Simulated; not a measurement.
**GaN (F-43m): G0W0 against the exchange fraction of its start**

How do the start's gap and the G0W0 gap of GaN (F-43m) follow the exact-exchange fraction?

Program: an electronic-structure code. Level of theory: G0W0 on a series of starts, plane waves, PAW. Results are calculated unless marked as measured.

**The experiments to reproduce.**

- Gap 3.23 eV: absorption onset (direct gap at Gamma) of unexcited film, from imaginary part of dielectric function; spectroscopic ellipsometry (steady-state reference of time-resolved measurement); 300 K; film on 3C-SiC/Si(001) (“Femtosecond pump-probe absorption edge spectroscopy of cubic GaN”, 2022, arxiv:2206.02223).

This is a report of a sequence of runs, with most program output left out.

### Step 1. The starting structure

It takes space group F-43m (No. 216, cubic). The conventional cell has a = 4.507 Å, b = 4.507 Å, c = 4.507 Å, α = 90.00°, β = 90.00°, γ = 90.00°. Nearest to Ga lie 4 N at 1.95 Å. N has 4 Ga at 1.95 Å nearest. Farther neighbours and most contacts between anions are not listed.

The cell and positions are those that the Materials Project relaxed with its own functionals (PBE, PBE+U or r2SCAN), kept fixed. This is not the form that GaN usually takes at ambient conditions.

### Step 2. Start PBE

G0W0 replaces the xc potential by the self-energy, built once from these orbitals. Only a window of levels is corrected, while the sums run over the empty bands that the input names. This step takes PAW set soft_1 files.

This step: G0W0 on PBE, plane waves, PAW; PAW set soft_1.

Contents of input.yaml:

```yaml
crystal:
  lattice:
    - [0.0, 2.2535006075, 2.2535006075]
    - [2.2535006075, 0.0, 2.2535006075]
    - [2.2535006075, 2.2535006075, 0.0]
  atoms:
    - { symbol: Ga, position: [0.0, 0.0, 0.0] }
    - { symbol: "N", position: [0.75, 0.75, 0.75] }
kpoints:
  mp_grid: { grid: [8, 8, 8] }
hamiltonian:
  xc: pbe
  pseudopotentials: { kind: paw, paw: { folder: soft_1 } }
scf:
  occupations: { method: fixed }
gw:
  n_empty_bands: 95
  ecut_chi: 150.0
  qp_bands: [v2, c2]
  qp_kpoints: band_edges
  screening: { model: contour_deformation }
```

Launch:

```sh
$ dft run input.yaml --threads 4 --pin off --max-ram 138240MiB --backend cuda --events-out ev --progress --plain --runs-dir out --devices 1 --max-vram 26GiB
```

The job ended after 18 s (1 × NVIDIA H100 80GB HBM3 (shared by 3 runs) with 4 threads of AMD EPYC 7R13 (Zen 3), shared host; peak memory 1.1 GiB).

Numbers from this step:

```yaml
bands_summed: 104
rpa_eps_infinity_on_this_mesh_eigenvalues: 5.951, 5.951, 5.951
plane_waves_in_the_screening_matrix: 113
q_points_in_the_mesh: 512
g0w0_gap_on_the_mesh: 2.842 eV
k_of_the_valence_top: 0, 0, 0
k_of_the_conduction_bottom: 0, 0, 0
starting_gap_on_the_mesh: 1.718 eV
z_at_the_valence_top: 0.7691
z_at_the_conduction_bottom: 0.8046
least_direct_g0w0_gap_on_the_computed_points: 2.842 eV
```

The gap on the mesh goes from 1.72 eV to 2.84 eV, a correction of +1.12 eV. Between the two edge states, bare exchange in place of the xc potential would open the gap by 7.67 eV, and correlation takes back 6.55 eV.

### Step 3. Start PBE with 10 % screened exact exchange

The share of exact exchange in the start is moved, to follow start and result together. These starts are built on PBE, whatever the semilocal base run was.

This step: G0W0 on PBE, screened, (fraction 0.1, omega 0.2078 1/A), plane waves, PAW; PAW set soft_1.

input.yaml, as its differences from that of step 2:

```diff
@@ -11,3 +11,6 @@
 hamiltonian:
-  xc: pbe
+  xc:
+    exchange: pbe
+    correlation: pbe
+    exx: { coeff: 0.1, omega: 0.2078 }
   pseudopotentials: { kind: paw, paw: { folder: soft_1 } }
```

The job ended after 23 s (1 × NVIDIA H100 80GB HBM3 (shared by 3 runs) with 4 threads; peak memory 1.5 GiB).

Numbers from this step:

```yaml
bands_summed: 104
rpa_eps_infinity_on_this_mesh_eigenvalues: 5.242, 5.242, 5.242
plane_waves_in_the_screening_matrix: 113
q_points_in_the_mesh: 512
g0w0_gap_on_the_mesh: 3.086 eV
k_of_the_valence_top: 0, 0, 0
k_of_the_conduction_bottom: 0, 0, 0
starting_gap_on_the_mesh: 2.196 eV
z_at_the_valence_top: 0.7831
z_at_the_conduction_bottom: 0.8174
least_direct_g0w0_gap_on_the_computed_points: 3.086 eV
```

Against the run with 8×8×8 mesh, 95 empty bands, screening to 150 eV, PAW set soft_1 files on PBE, the gap moves by +0.24 eV, while the start moved by +0.48 eV.

### Step 4. Start PBE with 20 % screened exact exchange

This step: G0W0 on PBE, screened, (fraction 0.2, omega 0.2078 1/A), plane waves, PAW; PAW set soft_1.

input.yaml, as its differences from that of step 3:

```diff
@@ -14,3 +14,3 @@
     correlation: pbe
-    exx: { coeff: 0.1, omega: 0.2078 }
+    exx: { coeff: 0.2, omega: 0.2078 }
   pseudopotentials: { kind: paw, paw: { folder: soft_1 } }
```

The job ended after 21 s (1 × NVIDIA H100 80GB HBM3 (shared by 3 runs) with 4 threads; peak memory 1.5 GiB).

This step gave:

```
bands summed                                 : 104
RPA ε∞ on this mesh (eigenvalues)            : 4.734, 4.734, 4.734
plane waves in the screening matrix          : 113
G0W0 gap on the mesh                         : 3.320 eV
k of the valence top                         : 0, 0, 0
k of the conduction bottom                   : 0, 0, 0
starting gap on the mesh                     : 2.698 eV
least direct G0W0 gap on the computed points : 3.320 eV
```

Against the run with 8×8×8 mesh, 95 empty bands, screening to 150 eV, PAW set soft_1 files on PBE with 10 % screened exact exchange, the gap moves by +0.23 eV, while the start moved by +0.50 eV.

### Step 5. Start PBE with 60 % screened exact exchange

This step: G0W0 on PBE, screened, (fraction 0.6, omega 0.2078 1/A), plane waves, PAW; PAW set soft_1.

input.yaml, as its differences from that of step 4:

```diff
@@ -14,3 +14,3 @@
     correlation: pbe
-    exx: { coeff: 0.2, omega: 0.2078 }
+    exx: { coeff: 0.6, omega: 0.2078 }
   pseudopotentials: { kind: paw, paw: { folder: soft_1 } }
```

Elapsed: 20 s, on 1 × NVIDIA H100 80GB HBM3 (shared by 3 runs) with 4 threads; peak memory 1.5 GiB.

Numbers from this step:

```
bands summed                                 : 104
RPA ε∞ on this mesh (eigenvalues)            : 3.535, 3.535, 3.535
plane waves in the screening matrix          : 113
G0W0 gap on the mesh                         : 4.198 eV
k of the valence top                         : 0, 0, 0
k of the conduction bottom                   : 0, 0, 0
starting gap on the mesh                     : 4.894 eV
least direct G0W0 gap on the computed points : 4.198 eV
```

Against the run with 8×8×8 mesh, 95 empty bands, screening to 150 eV, PAW set soft_1 files on PBE with 20 % screened exact exchange, the gap moves by +0.88 eV, while the start moved by +2.20 eV.

### Step 6. Start PBE with 75 % screened exact exchange

This step: G0W0 on PBE, screened, (fraction 0.75, omega 0.2078 1/A), plane waves, PAW; PAW set soft_1.

input.yaml, as its differences from that of step 5:

```diff
@@ -14,3 +14,3 @@
     correlation: pbe
-    exx: { coeff: 0.6, omega: 0.2078 }
+    exx: { coeff: 0.75, omega: 0.2078 }
   pseudopotentials: { kind: paw, paw: { folder: soft_1 } }
```

Wall time 27 s (1 × NVIDIA H100 80GB HBM3 (shared by 3 runs) with 4 threads); peak memory 1.4 GiB; 46 s of CPU time.

This step gave:

```yaml
bands_summed: 104
rpa_eps_infinity_on_this_mesh_eigenvalues: 3.255, 3.255, 3.255
plane_waves_in_the_screening_matrix: 113
g0w0_gap_on_the_mesh: 4.505 eV
k_of_the_valence_top: 0, 0, 0
k_of_the_conduction_bottom: 0, 0, 0
starting_gap_on_the_mesh: 5.779 eV
least_direct_g0w0_gap_on_the_computed_points: 4.505 eV
```

Against the run with 8×8×8 mesh, 95 empty bands, screening to 150 eV, PAW set soft_1 files on PBE with 60 % screened exact exchange, the gap moves by +0.31 eV, while the start moved by +0.89 eV.

### Step 7. Start PBE with 90 % screened exact exchange

This step: G0W0 on PBE, screened, (fraction 0.9, omega 0.2078 1/A), plane waves, PAW; PAW set soft_1.

input.yaml, as its differences from that of step 6:

```diff
@@ -14,3 +14,3 @@
     correlation: pbe
-    exx: { coeff: 0.75, omega: 0.2078 }
+    exx: { coeff: 0.9, omega: 0.2078 }
   pseudopotentials: { kind: paw, paw: { folder: soft_1 } }
```

Elapsed: 28 s, on 1 × NVIDIA H100 80GB HBM3 (shared by 3 runs) with 4 threads; peak memory 1.4 GiB; 47 s of CPU time.

This step gave:

```
bands summed                                 : 104
RPA ε∞ on this mesh (eigenvalues)            : 3.027, 3.027, 3.027
plane waves in the screening matrix          : 113
G0W0 gap on the mesh                         : 4.802 eV
k of the valence top                         : 0, 0, 0
k of the conduction bottom                   : 0, 0, 0
starting gap on the mesh                     : 6.690 eV
least direct G0W0 gap on the computed points : 4.802 eV
```

Against the run with 8×8×8 mesh, 95 empty bands, screening to 150 eV, PAW set soft_1 files on PBE with 75 % screened exact exchange, the gap moves by +0.30 eV, while the start moved by +0.91 eV.

### Step 8. The series

All with 8×8×8 mesh, 95 empty bands, screening to 150 eV, PAW set soft_1 files. The hybrids mix exact exchange into PBE, at short range alone; the row at zero is PBE. Times are wall times on 1 × NVIDIA H100 80GB HBM3 (shared by 3 runs) with 4 threads of AMD EPYC 7R13 (Zen 3), shared host, good to a factor of about two.

```
exact-exchange fraction  starting gap (eV)  G0W0 gap (eV)  shift (eV)  mean RPA ε∞  time
                      0               1.72           2.84       +1.12         5.95  18 s
                    0.1               2.20           3.09       +0.89         5.24  23 s
                    0.2               2.70           3.32       +0.62         4.73  21 s
                    0.6               4.89           4.20       −0.70         3.53  20 s
                   0.75               5.78           4.51       −1.27         3.26  27 s
                    0.9               6.69           4.80       −1.89         3.03  28 s
```

The parts of the quasiparticle energy at the two band edges (eV; QP = start + Σx + Σc − Vxc):

```csv
run,edge,start,Σx,Σc,Vxc,Z,QP
PBE,valence top,9.64,-23.84,2.95,-20.27,0.77,9.02
PBE,conduction bottom,11.36,-11.61,-3.60,-15.71,0.80,11.86
PBE with 90 % screened exact exchange,valence top,6.39,-23.18,2.17,-22.63,0.86,8.01
PBE with 90 % screened exact exchange,conduction bottom,13.08,-9.56,-3.45,-12.74,0.88,12.81
```

For a hybrid start, Vxc holds its share of exact exchange.

### Step 9. Outcome

- PBE: start 1.72 eV, G0W0 2.84 eV
- PBE with 10 % screened exact exchange: start 2.20 eV, G0W0 3.09 eV
- PBE with 20 % screened exact exchange: start 2.70 eV, G0W0 3.32 eV
- PBE with 60 % screened exact exchange: start 4.89 eV, G0W0 4.20 eV
- PBE with 75 % screened exact exchange: start 5.78 eV, G0W0 4.51 eV
- PBE with 90 % screened exact exchange: start 6.69 eV, G0W0 4.80 eV
- known limits: not at the basis limit; no spin-orbit coupling

What this shows: From 0 to 0.9 the starting gap changes by +4.97 eV and the G0W0 gap by +1.96 eV, while the mean ε∞ goes from 5.95 to 3.03. The correction changes sign near 0.39, where start and G0W0 agree at about 3.73 eV. Against experiment, by G0W0@PBE: the direct gap of 2.84 eV lies −0.39 eV from the measured 3.23 eV (exciton, 300 K, on 3C-SiC/Si(001), 2022). An exciton line or allowed optical edge lies below the quasiparticle gap by the binding energy; a forbidden edge can push the onset above it. The fundamental gap at the top of the series is 4.80 eV. These are gaps on a coarse mesh. The calculation has static nuclei and no excitons; a measured gap holds zero-point and thermal motion, which mostly lowers it. Against the values above the computed gap that would widen the miss. Too strong a screening could explain it: the start's gap is only 1.72 eV, and one shot does not repair that. Bands and cutoff are finite, so the gap is not at the basis limit. The miss can reach some tenths of an eV and take either sign; the mesh is an error of its own. The many-body steps are scalar-relativistic: spin-orbit coupling is not in them.

[Paths, hosts, dates, memory and timing lines, banners, echoed tables and standing remarks are left out of the program output.]

[Logs are printed without paths, hosts, clocks, repeated set-up lines and the standing remarks that a program may print on its own settings, such as how far it seeks lower states.]

[Runs of the session that timed out or met a known fault of the program may be left out.]

[Cells called generated may have been cut or substituted from an entry of the Crystallography Open Database or the Materials Project.]

[Hosts, paths, dates, database ids (printed as entryN), source tags and the programs' standing remarks are cut or masked in the printed files.]
